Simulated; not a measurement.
# What other settings do to the phonons of LaP (Fm-3m), part 2 of 2

Which inputs matter for the phonons of LaP (Fm-3m), and which break the run?

DFT PBEsol, scalar-relativistic, plane waves, PAW.

So far, highest frequency on the path or at a solved wavevector (cm⁻¹): step 3 (phonons on a q mesh) 283.

## (5) Test: Gaussian smearing 0.01 eV

The change under test: Gaussian smearing 0.01 eV. Smearing changes how the states near the Fermi level or the gap screen a displacement. Against the base run the input also has a 2×2×2 q mesh.

input.yaml

```yaml
crystal:
  lattice:
    - [0.0, 2.9893524227, 2.9893524227]
    - [2.9893524227, 0.0, 2.9893524227]
    - [2.9893524227, 2.9893524227, 0.0]
  atoms:
    - { symbol: La, position: [0.0, 0.0, 0.0] }
    - { symbol: P, position: [0.5, 0.5, 0.5] }
kpoints:
  mp_grid: { grid: [12, 12, 12] }
hamiltonian:
  xc: pbesol
scf:
  occupations: { method: gaussian, width: 0.01 }
output:
  eigenvalues: true
phonons:
  method: dfpt
  qmesh: [2, 2, 2]
  temperatures: { t_max: 1000, t_step: 50 }
  qpath:
    path:
      - [[0.0, 0.0, 0.0], [0.5, 0.0, 0.5], [0.625, 0.25, 0.625]]
      - [[0.375, 0.375, 0.75], [0.0, 0.0, 0.0], [0.5, 0.5, 0.5], [0.5, 0.25, 0.75], [0.5, 0.0, 0.5]]
    npoints: 10
```

Started as:

```
$ dft run input.yaml --threads 4 --pin off --max-ram 7168MiB --backend cpu --events-out ev --progress --plain --runs-dir out
```

Numbers of over 12 decimals in the logs are rounded to 6 here.

What it wrote:

```text
[...]
Crystal: 2 atoms, lattice volume = 53.427 Å³
Basis set: ecut = 420 eV, 1037 PW (Γ), exchange–correlation on 60×60×60 points (8 copies of the dense FFT grid, shifted against one another)
Bands: 12, of which v1, the nominal top of the filled ones, is band 8 counted from 1 (7 counted from 0)
Symmetry: 48 space group operations
k-points: 72 of 1728
[...]
SCF iter   1: F=—  HF=-6904.437367 eV  |F-HF|=—  |Δ(HF+E_count)|=         —  Δρ=3.33e-3  dr2=1.11e-2  ethr=1.77e-3  ⟨swp⟩=5.3  Hψ=4747  notcnv=0
[...]
SCF iter   8: F=-6904.433960 eV  HF=-6904.433960 eV  |F-HF|=4.55e-12  |Δ(HF+E_count)|=  2.63e-10  Δρ=1.47e-7  dr2=6.08e-12  ethr=1.00e-12  ⟨swp⟩=5.6  Hψ=5517  notcnv=0
SCF 1 converged in 8 iterations: F = -6904.433960 eV  dr2 = 6.08e-12
[...]
SCF iter   3: F=-6904.433960 eV  HF=-6904.433960 eV  |F-HF|=4.55e-12  |Δ(HF+E_count)|=  9.09e-13  Δρ=1.32e-7  dr2=7.54e-12  ethr=1.00e-12  ⟨swp⟩=3.4  Hψ=2559  notcnv=0
SCF 2 converged in 3 iterations: F = -6904.433960 eV  dr2 = 7.54e-12
[...]
SCF converged after 8 iterations
Free energy (F): -6904.433960 eV
[...]
Internal energy: -6904.433921 eV  (E = F + TS)
E sigma→0 (E₀):  -6904.433940 eV
Entropy (-TS):   -0.000039 eV (-0.020 meV/atom)
Fermi energy:    9.120945 eV
[...]
--- Band table (eV; the first three rows and the last of 72) ---
  k-point 0: bands = [... 4 lower, -0.0779, 9.2348, 9.2348, 9.2348, 10.8721, 10.8721, 10.8721, 11.7757]
  k-point 1: bands = [... 4 lower, 0.0256, 8.8863, 9.0097, 9.0097, 10.8751, 10.9752, 10.9752, 11.9173]
  k-point 2: bands = [... 4 lower, 0.3068, 8.1419, 8.5460, 8.5460, 10.9002, 11.2325, 11.2325, 12.1061]
  k-point 71: bands = [... 4 lower, 0.7445, 7.4190, 8.1566, 8.1566, 11.3527, 11.3527, 12.1791, 12.1791]
[...]
ASR residual: 2.057e-4 → 0.000e0 eV/Å²; symmetrization residual: 8.139e-7 eV/Å²
  ASR residual per site (eV/Å²): 2.06e-4 5.21e-5
  Γ frequencies (cm⁻¹): 0.00 0.00 0.00 171.69 171.69 171.69
--- Phonons (arbitrary-q DFPT): 3 irreducible q on the 2×2×2 mesh ---
[...]
interpolated dispersion: 62 rows × 6 modes
[...]
```

The job ended after 14 s (4 threads of AMD EPYC 9R45, shared host; peak memory 1.2 GiB; 51 s of CPU time).

This step gave:

```yaml
sum_rule_residual_before_enforcement: 2.06e-4 eV/Å²
highest_frequency_on_the_path_or_at_a_solved_wavevector: 270.3 cm⁻¹
mean_frequency: 160.1 cm⁻¹
debye_temperature_second_moment: 315 K
logarithmic_mean_frequency: 149.5 cm⁻¹
highest_optical_mode_at_the_zone_centre_no_lo_to_term: 171.7 cm⁻¹
lowest_optical_zone_centre_mode: 171.7 cm⁻¹
lowest_mode_on_the_q_mesh_acoustic_modes_at_gamma_apart: 91.09 cm⁻¹
zero_point_energy_per_atom: 29.78 meV
heat_capacity_at_300_k: 23.63 J/(mol atoms K)
vibrational_entropy_at_300_k: 33.91 J/(mol atoms K)
```

Frequencies (cm⁻¹) solved at each irreducible wavevector; negative means imaginary. Frequencies by wavevector, by row:

```
q in reciprocal lattice units  star  mode 1  mode 2  mode 3  mode 4  mode 5  mode 6
                        0 0 0     1       0       0       0   171.7   171.7   171.7
                     0 0 -0.5     4   101.4   101.4   167.9     212     212   270.3
                  0 -0.5 -0.5     3    91.1    91.1   128.7   180.9   180.9   220.3
```

Patterns of degenerate modes are one choice out of their space. Modes at Γ, with each element's share of the kinetic energy:

```
mode  frequency (cm⁻¹)  symmetry  La %  P %
   1               0.0  acoustic    82   18
   2               0.0  acoustic    82   18
   3               0.0  acoustic    82   18
   4             171.7       T1u    18   82
   5             171.7       T1u    18   82
   6             171.7       T1u    18   82
```

With Gaussian smearing 0.01 eV the modes at Γ move by up to 10.8 cm⁻¹.

## (6) Test: Fermi-Dirac smearing 0.025 eV

The change under test: Fermi-Dirac smearing 0.025 eV. Smearing changes how the states near the Fermi level or the gap screen a displacement. Against the base run the input also has a 2×2×2 q mesh.

input.yaml, as its differences from that of step 5:

```diff
@@ -13,3 +13,3 @@
 scf:
-  occupations: { method: gaussian, width: 0.01 }
+  occupations: { method: fermi_dirac, width: 0.025 }
 output:
```

What it wrote:

```text
[...]
Crystal: 2 atoms, lattice volume = 53.427 Å³
Basis set: ecut = 420 eV, 1037 PW (Γ), exchange–correlation on 60×60×60 points (8 copies of the dense FFT grid, shifted against one another)
Bands: 12, of which v1, the nominal top of the filled ones, is band 8 counted from 1 (7 counted from 0)
Symmetry: 48 space group operations
k-points: 72 of 1728
[...]
SCF iter   1: F=—  HF=-6904.437624 eV  |F-HF|=—  |Δ(HF+E_count)|=         —  Δρ=3.33e-3  dr2=1.11e-2  ethr=1.77e-3  ⟨swp⟩=5.3  Hψ=4713  notcnv=0
[...]
SCF iter   8: F=-6904.434183 eV  HF=-6904.434183 eV  |F-HF|=1.82e-12  |Δ(HF+E_count)|=  1.46e-11  Δρ=2.84e-8  dr2=1.79e-13  ethr=1.00e-12  ⟨swp⟩=7.2  Hψ=5162  notcnv=0
SCF 1 converged in 8 iterations: F = -6904.434183 eV  dr2 = 1.79e-13
[...]
SCF iter   4: F=-6904.434183 eV  HF=-6904.434183 eV  |F-HF|=2.73e-12  |Δ(HF+E_count)|=  9.09e-13  Δρ=1.27e-7  dr2=5.90e-12  ethr=1.00e-12  ⟨swp⟩=3.4  Hψ=2418  notcnv=0
SCF 2 converged in 4 iterations: F = -6904.434183 eV  dr2 = 5.90e-12
[...]
SCF converged after 8 iterations
Free energy (F): -6904.434183 eV
[...]
Internal energy: -6904.433838 eV  (E = F + TS)
E sigma→0 (E₀):  -6904.434010 eV
Entropy (-TS):   -0.000346 eV (-0.173 meV/atom)
Fermi energy:    9.125581 eV
[...]
--- Band table (eV; the first three rows and the last of 72) ---
  k-point 0: bands = [... 4 lower, -0.0779, 9.2348, 9.2348, 9.2348, 10.8721, 10.8721, 10.8721, 11.7757]
  k-point 1: bands = [... 4 lower, 0.0256, 8.8863, 9.0097, 9.0097, 10.8751, 10.9752, 10.9752, 11.9174]
  k-point 2: bands = [... 4 lower, 0.3068, 8.1419, 8.5460, 8.5460, 10.9003, 11.2325, 11.2325, 12.1062]
  k-point 71: bands = [... 4 lower, 0.7445, 7.4190, 8.1566, 8.1566, 11.3527, 11.3527, 12.1791, 12.1791]
[...]
ASR residual: 4.669e-5 → 0.000e0 eV/Å²; symmetrization residual: 8.239e-7 eV/Å²
  ASR residual per site (eV/Å²): 4.67e-5 3.49e-6
  Γ frequencies (cm⁻¹): 0.00 0.00 0.00 169.95 169.95 169.95
--- Phonons (arbitrary-q DFPT): 3 irreducible q on the 2×2×2 mesh ---
[...]
interpolated dispersion: 62 rows × 6 modes
[...]
```

The job ended after 14 s (4 threads; peak memory 1.1 GiB).

Numbers from this step:

```
sum-rule residual before enforcement                    : 4.67e-5 eV/Å²
highest optical mode at the zone centre (no LO-TO term) : 169.9 cm⁻¹
lowest optical zone-centre mode                         : 169.9 cm⁻¹
lowest mode on the q mesh (acoustic modes at Γ apart)   : 91.02 cm⁻¹
zero-point energy per atom                              : 29.77 meV
```

Frequencies (cm⁻¹) solved at each irreducible wavevector; negative means imaginary. Frequencies by wavevector, by row:

```
q in reciprocal lattice units  star  mode 1  mode 2  mode 3  mode 4  mode 5  mode 6
                        0 0 0     1       0       0       0   169.9   169.9   169.9
                     0 0 -0.5     4   101.4   101.4   167.9     212     212   270.3
                  0 -0.5 -0.5     3      91      91   128.8   181.5   181.5   220.4
```

Patterns of degenerate modes are one choice out of their space. Modes at Γ, with each element's share of the kinetic energy:

```
mode  frequency (cm⁻¹)  symmetry  La %  P %
   1               0.0  acoustic    82   18
   2               0.0  acoustic    82   18
   3               0.0  acoustic    82   18
   4             169.9       T1u    18   82
   5             169.9       T1u    18   82
   6             169.9       T1u    18   82
```

With Fermi-Dirac smearing 0.025 eV the modes at Γ move by up to 9.1 cm⁻¹.

## (7) Test: a typed displacement of 0.08 Å

The change under test: a typed displacement of 0.08 Å. A short step drowns in force noise and a long one picks up anharmonic terms. Against the base run the input also has finite displacements, to which this key belongs, in place of linear response, in a 2×2×2 supercell.

input.yaml, as its differences from that of step 6:

```diff
@@ -13,3 +13,3 @@
 scf:
-  occupations: { method: fermi_dirac, width: 0.025 }
+  occupations: { method: methfessel_paxton, width: 0.15 }
 output:
@@ -17,4 +17,4 @@
 phonons:
-  method: dfpt
-  qmesh: [2, 2, 2]
+  method: fd
+  supercell: [2, 2, 2]
   temperatures: { t_max: 1000, t_step: 50 }
@@ -25 +25,2 @@
     npoints: 10
+  amplitude: 0.08
```

What it wrote:

```text
[...]
Crystal: 16 atoms, lattice volume = 427.417 Å³
Basis set: ecut = 420 eV, 8363 PW (Γ), exchange–correlation on 120×120×120 points (8 copies of the dense FFT grid, shifted against one another)
Bands: 74, of which v1, the nominal top of the filled ones, is band 64 counted from 1 (63 counted from 0)
Symmetry: 384 space group operations
k-points: 16 of 216
[...]
SCF iter   1: F=—  HF=-55235.469626 eV  |F-HF|=—  |Δ(HF+E_count)|=         —  Δρ=1.26e-7  dr2=3.46e-11  ethr=7.81e-12  ⟨swp⟩=4.1  Hψ=3302  notcnv=0
[...]
SCF iter   2: F=-55235.469626 eV  HF=-55235.469626 eV  |F-HF|=7.28e-12  |Δ(HF+E_count)|=  3.64e-11  S|Δr|=    0.00e0  Δρ=7.29e-8  dr2=1.09e-11  ethr=1.00e-12  ⟨swp⟩=3.0  Hψ=3134  notcnv=0
SCF 1 converged in 2 iterations: F = -55235.469626 eV  dr2 = 1.09e-11
[...]
Crystal: 2 atoms, lattice volume = 53.427 Å³
Basis set: ecut = 420 eV, 1037 PW (Γ), exchange–correlation on 60×60×60 points (8 copies of the dense FFT grid, shifted against one another)
Bands: 12, of which v1, the nominal top of the filled ones, is band 8 counted from 1 (7 counted from 0)
Symmetry: 48 space group operations
k-points: 72 of 1728
[...]
SCF iter   2: F=-6904.433703 eV  HF=-6904.433703 eV  |F-HF|=2.73e-12  |Δ(HF+E_count)|=   4.23e-6  S|Δr|=    0.00e0  Δρ=1.47e-7  dr2=7.34e-12  ethr=1.00e-12  ⟨swp⟩=6.1  Hψ=3980  notcnv=0
SCF 2 converged in 2 iterations: F = -6904.433703 eV  dr2 = 7.34e-12
[...]
Symmetry: 8 space group operations
k-points: 30 of 216 (time reversal used)
[...]
SCF iter  10: F=-55235.447059 eV  HF=-55235.447059 eV  |F-HF|=2.18e-11  |Δ(HF+E_count)|=    0.00e0  S|Δr|=    0.00e0  Δρ=4.57e-8  dr2=1.64e-11  ethr=1.00e-12  ⟨swp⟩=5.7  Hψ=8123  notcnv=0
SCF 3 converged in 10 iterations: F = -55235.447059 eV  dr2 = 1.64e-11
[...]
SCF iter   9: F=-55235.453793 eV  HF=-55235.453793 eV  |F-HF|=2.91e-11  |Δ(HF+E_count)|=  7.28e-11  S|Δr|=    0.00e0  Δρ=5.96e-8  dr2=5.49e-11  ethr=1.00e-12  ⟨swp⟩=5.9  Hψ=8977  notcnv=0
SCF 4 converged in 9 iterations: F = -55235.453793 eV  dr2 = 5.49e-11
[...]
the harmonic batch is solved at displacements of 0.04 Å and a dr2 threshold of 1.0e-9 eV too, to whose constants those of the typed 0.08 Å and 1.0e-9 eV are held (scf.occupations.method, Limitations)
SCF iter   1: F=—  HF=-55235.469626 eV  |F-HF|=—  |Δ(HF+E_count)|=         —  Δρ=1.26e-7  dr2=3.46e-11  ethr=7.81e-12  ⟨swp⟩=4.1  Hψ=3302  notcnv=0
SCF iter   2: F=-55235.469626 eV  HF=-55235.469626 eV  |F-HF|=7.28e-12  |Δ(HF+E_count)|=  3.64e-11  S|Δr|=    0.00e0  Δρ=7.29e-8  dr2=1.09e-11  ethr=1.00e-12  ⟨swp⟩=3.0  Hψ=3134  notcnv=0
SCF 5 converged in 2 iterations: F = -55235.469626 eV  dr2 = 1.09e-11
[...]
SCF iter   9: F=-55235.464011 eV  HF=-55235.464011 eV  |F-HF|=4.37e-11  |Δ(HF+E_count)|=  5.82e-11  S|Δr|=    0.00e0  Δρ=6.68e-8  dr2=3.55e-11  ethr=1.00e-12  ⟨swp⟩=6.1  Hψ=8843  notcnv=0
SCF 6 converged in 9 iterations: F = -55235.464011 eV  dr2 = 3.55e-11
[...]
SCF iter   8: F=-55235.465692 eV  HF=-55235.465692 eV  |F-HF|=2.91e-11  |Δ(HF+E_count)|=  8.73e-11  S|Δr|=    0.00e0  Δρ=9.54e-8  dr2=7.81e-11  ethr=1.00e-12  ⟨swp⟩=4.4  Hψ=10052  notcnv=0
SCF 7 converged in 8 iterations: F = -55235.465692 eV  dr2 = 7.81e-11
WARN: the harmonic batch is taken at displacements of 0.04 Å and a dr2 threshold of 1.0e-9 eV from here on, in place of the typed 0.08 Å and 1.0e-9 eV, a step that its levels, its solves or its constants may not bear out (scf.occupations.method, Limitations); of what is allowed (1 % of a squared frequency or a pattern's product, and what the solves leave) the two part by 3.49
[...]
SCF iter   1: F=—  HF=-55235.469626 eV  |F-HF|=—  |Δ(HF+E_count)|=         —  Δρ=1.26e-7  dr2=3.46e-11  ethr=7.81e-12  ⟨swp⟩=4.1  Hψ=3302  notcnv=0
SCF iter   2: F=-55235.469626 eV  HF=-55235.469626 eV  |F-HF|=7.28e-12  |Δ(HF+E_count)|=  3.64e-11  S|Δr|=    0.00e0  Δρ=7.29e-8  dr2=1.09e-11  ethr=1.00e-12  ⟨swp⟩=3.0  Hψ=3134  notcnv=0
SCF 8 converged in 2 iterations: F = -55235.469626 eV  dr2 = 1.09e-11
[...]
SCF iter   9: F=-55235.468224 eV  HF=-55235.468224 eV  |F-HF|=7.28e-12  |Δ(HF+E_count)|=  3.64e-11  S|Δr|=    0.00e0  Δρ=3.46e-8  dr2=9.22e-12  ethr=1.00e-12  ⟨swp⟩=5.3  Hψ=8209  notcnv=0
SCF 9 converged in 9 iterations: F = -55235.468224 eV  dr2 = 9.22e-12
[...]
SCF iter   8: F=-55235.468644 eV  HF=-55235.468644 eV  |F-HF|=7.28e-12  |Δ(HF+E_count)|=  7.28e-12  S|Δr|=    0.00e0  Δρ=4.76e-8  dr2=1.85e-11  ethr=1.00e-12  ⟨swp⟩=5.3  Hψ=8874  notcnv=0
SCF 10 converged in 8 iterations: F = -55235.468644 eV  dr2 = 1.85e-11
the harmonic batch is taken at displacements of 0.02 Å and a dr2 threshold of 1.0e-9 eV from here on, in place of 0.04 Å and 1.0e-9 eV, a step that its levels, its solves or its constants may not bear out (scf.occupations.method, Limitations); of what is allowed (1 % of a squared frequency or a pattern's product, and what the solves leave) the two part by 0.88
SCF converged after 2 iterations
[...]
Free energy (F): -55235.469626 eV
[...]
Internal energy: -55235.477075 eV  (E = F + TS)
E sigma→0 (E₀):  -55235.471488 eV
Entropy (-TS):   0.007449 eV (0.466 meV/atom)
Fermi energy:    9.113022 eV
[...]
--- Band table (eV; the first three rows and the last of 16) ---
  k-point 0: bands = [... 60 lower, 9.0473, 9.0473, 9.0473, 9.0473, 9.2349, 9.2349, 9.2349, 10.8720, ... 6 higher]
  k-point 1: bands = [... 60 lower, 8.8998, 8.8998, 9.0098, 9.0098, 9.4054, 9.4054, 9.4054, 10.8751, ... 6 higher]
  k-point 2: bands = [... 60 lower, 8.5389, 8.5389, 8.5461, 8.5461, 9.9172, 9.9172, 9.9172, 10.9002, ... 6 higher]
  k-point 15: bands = [... 60 lower, 8.4173, 8.4173, 8.6193, 8.6193, 10.1070, 10.1070, 10.8955, 10.8955, ... 6 higher]
--- Phonons: 2 displaced members + reference (amplitude 0.02 Å, Σ member SCF iterations 17) ---
  symmetry images taken by strict's conditions (phonons.symmetry_images: auto; settled by no image being taken that strict refuses)
  ASR residual: 7.320e-4 → 0.000e0 eV/Å²; symmetrization residual: 1.985e-4 eV/Å²
  largest component of a force at the reference: 3.0e-28 eV/Å
  ASR residual per site (eV/Å²): 7.32e-4 7.32e-4
  Γ frequencies (cm⁻¹): 0.00 0.00 0.00 161.10 161.10 161.10
[...]
```

Elapsed: 46 s, on 4 threads; peak memory 1.7 GiB.

Numbers from this step:

```
atoms in the supercell                                  : 16
sum-rule residual before enforcement                    : 7.32e-4 eV/Å²
highest frequency on the path or at a solved wavevector : 270.4 cm⁻¹
mean frequency                                          : 159.5 cm⁻¹
Debye temperature (second moment)                       : 313 K
logarithmic mean frequency                              : 149.1 cm⁻¹
highest optical mode at the zone centre (no LO-TO term) : 161.1 cm⁻¹
lowest optical zone-centre mode                         : 161.1 cm⁻¹
zero-point energy per atom                              : 29.66 meV
heat capacity at 300 K                                  : 23.64 J/(mol atoms K)
vibrational entropy at 300 K                            : 33.97 J/(mol atoms K)
```

Patterns of degenerate modes are one choice out of their space. The modes at Γ (shares of kinetic energy by element, %):

```
mode  frequency (cm⁻¹)  symmetry  La %  P %
   1               0.0  acoustic    82   18
   2               0.0  acoustic    82   18
   3               0.0  acoustic    82   18
   4             161.1       T1u    18   82
   5             161.1       T1u    18   82
   6             161.1       T1u    18   82
```

With finite displacements and a typed displacement of 0.08 Å in place of linear response, the modes at Γ move by up to 0.2 cm⁻¹. The program judged the typed step too long and went on with 0.02 Å, as its log says.

## (8) Summary of results

* highest optical mode at the zone centre (no LO-TO term), base: 161 cm⁻¹
* lowest optical zone-centre mode, base: 161 cm⁻¹
* highest optical mode at the zone centre (no LO-TO term), Gaussian smearing 0.01 eV: 172 cm⁻¹
* lowest optical zone-centre mode, Gaussian smearing 0.01 eV: 172 cm⁻¹
* highest optical mode at the zone centre (no LO-TO term), Fermi-Dirac smearing 0.025 eV: 170 cm⁻¹
* lowest optical zone-centre mode, Fermi-Dirac smearing 0.025 eV: 170 cm⁻¹
* highest optical mode at the zone centre (no LO-TO term), a typed displacement of 0.08 Å: 161 cm⁻¹
* lowest optical zone-centre mode, a typed displacement of 0.08 Å: 161 cm⁻¹

**Reading.** Of the tests that ran, the largest move (10.8 cm⁻¹) comes with Gaussian smearing 0.01 eV. With finite displacements in a 5×5×5 supercell the run was refused at the start: a supercell that doesn't divide the k mesh. With Gaussian smearing 0.01 eV the modes at Γ move by up to 10.8 cm⁻¹. With Fermi-Dirac smearing 0.025 eV the modes at Γ move by up to 9.1 cm⁻¹. With finite displacements and a typed displacement of 0.08 Å in place of linear response, the modes at Γ move by up to 0.2 cm⁻¹. The program judged the typed step too long and went on with 0.02 Å, as its log says. With no gap, or one that is small against the smearing, the frequencies hang on the k mesh and the smearing, most of all near Kohn anomalies. A semilocal functional can close a gap that the real compound would have, so the metallic treatment may be an artefact of the level. Spin-orbit coupling is left out, which can matter for the heavy elements here. These are harmonic frequencies at zero temperature: anharmonic shifts, linewidths and thermal expansion are left out.

[Logs are printed without paths, hosts, clocks, repeated set-up lines and the standing remarks that a program may print on its own settings, such as how far it seeks lower states.]

[Hosts, paths, dates, database ids (printed as entryN), source tags and the programs' standing remarks are cut or masked in the printed files.]
